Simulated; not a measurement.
Wanted: a large anisotropy of ε∞ with the onset over 2 eV, as computed with an electronic-structure code, LDA, independent particles, without spin-orbit coupling.

Problem. Which candidate fits best?
A. PtS2 (P-3m1)
B. PbF2 (Fm-3m)
C. ZnO (P6_3mc)
D. RbScS2 (R-3m)
E. KI (Fm-3m)

Solution. D. RbScS2: onset 2.33 eV, n(1550 nm) = 2.72, ε∞ 7.12/6.16; ZnO: onset 0.77 eV, n(1550 nm) = 2.55, ε∞ 5.43/5.44; KI: onset 3.61 eV, n(1550 nm) = 1.85, ε∞ 3.39; PtS2: onset 1.02 eV, n(1550 nm) = 5.02, ε∞ 21.21/13.58; PbF2: onset 4.42 eV, n(1550 nm) = 1.97, ε∞ 3.85. Onset means α over 10⁴ cm⁻¹ along the first axis, or the direct gap if that lies higher, at a semilocal gap, which is as a rule too small; an indirect gap lets a real crystal absorb weakly lower down.

Measured cost of this study's runs, whether or not they are used above (cutoff 420 eV), on shared hosts:

| run | level | formula | atoms | k-mesh | dense mesh | hardware | wall time |
| --- | --- | --- | --- | --- | --- | --- | --- |
| SCF and bands | PBE | ZnO | 4 | 8×8×5 | – | 4 threads of Arm Neoverse V1 | 5.2 s |
| SCF and optical response | LDA | ZnO | 4 | 8×8×5 | 9×9×5 | 4 threads of Arm Neoverse V1 | 44 s |
| SCF and bands | PBE | KI | 2 | 6×6×6 | – | 4 threads of Intel Xeon Platinum 8488C (Sapphire Rapids) | 4.4 s |
| SCF and optical response | LDA | KI | 2 | 6×6×6 | 6×6×6 | 4 threads of Intel Xeon Platinum 8488C (Sapphire Rapids) | 4.3 s |
| SCF and bands | LDA | PtS2 | 3 | 8×8×5 | – | 4 threads of AMD EPYC (Zen 3) | 2.4 s |
| SCF and optical response | LDA | PtS2 | 3 | 8×8×5 | 12×12×6 | 4 threads of AMD EPYC (Zen 3) | 56 s |
| SCF and bands | PBE | PbF2 | 3 | 7×7×7 | – | 4 threads of Intel Xeon Platinum 8259CL at 2.50GHz (Skylake/Cascade Lake) | 1.1 s |
| SCF and optical response | LDA | PbF2 | 3 | 7×7×7 | 8×8×8 | 4 threads of Intel Xeon Platinum 8259CL at 2.50GHz (Skylake/Cascade Lake) | 6.4 s |
| SCF and bands | PBE | RbScS2 | 4 | 7×7×7 | – | 4 threads of Arm Neoverse V1 | 5.9 s |
| SCF and optical response | LDA | RbScS2 | 4 | 7×7×7 | 8×8×8 | 4 threads of Arm Neoverse V1 | 70 s |
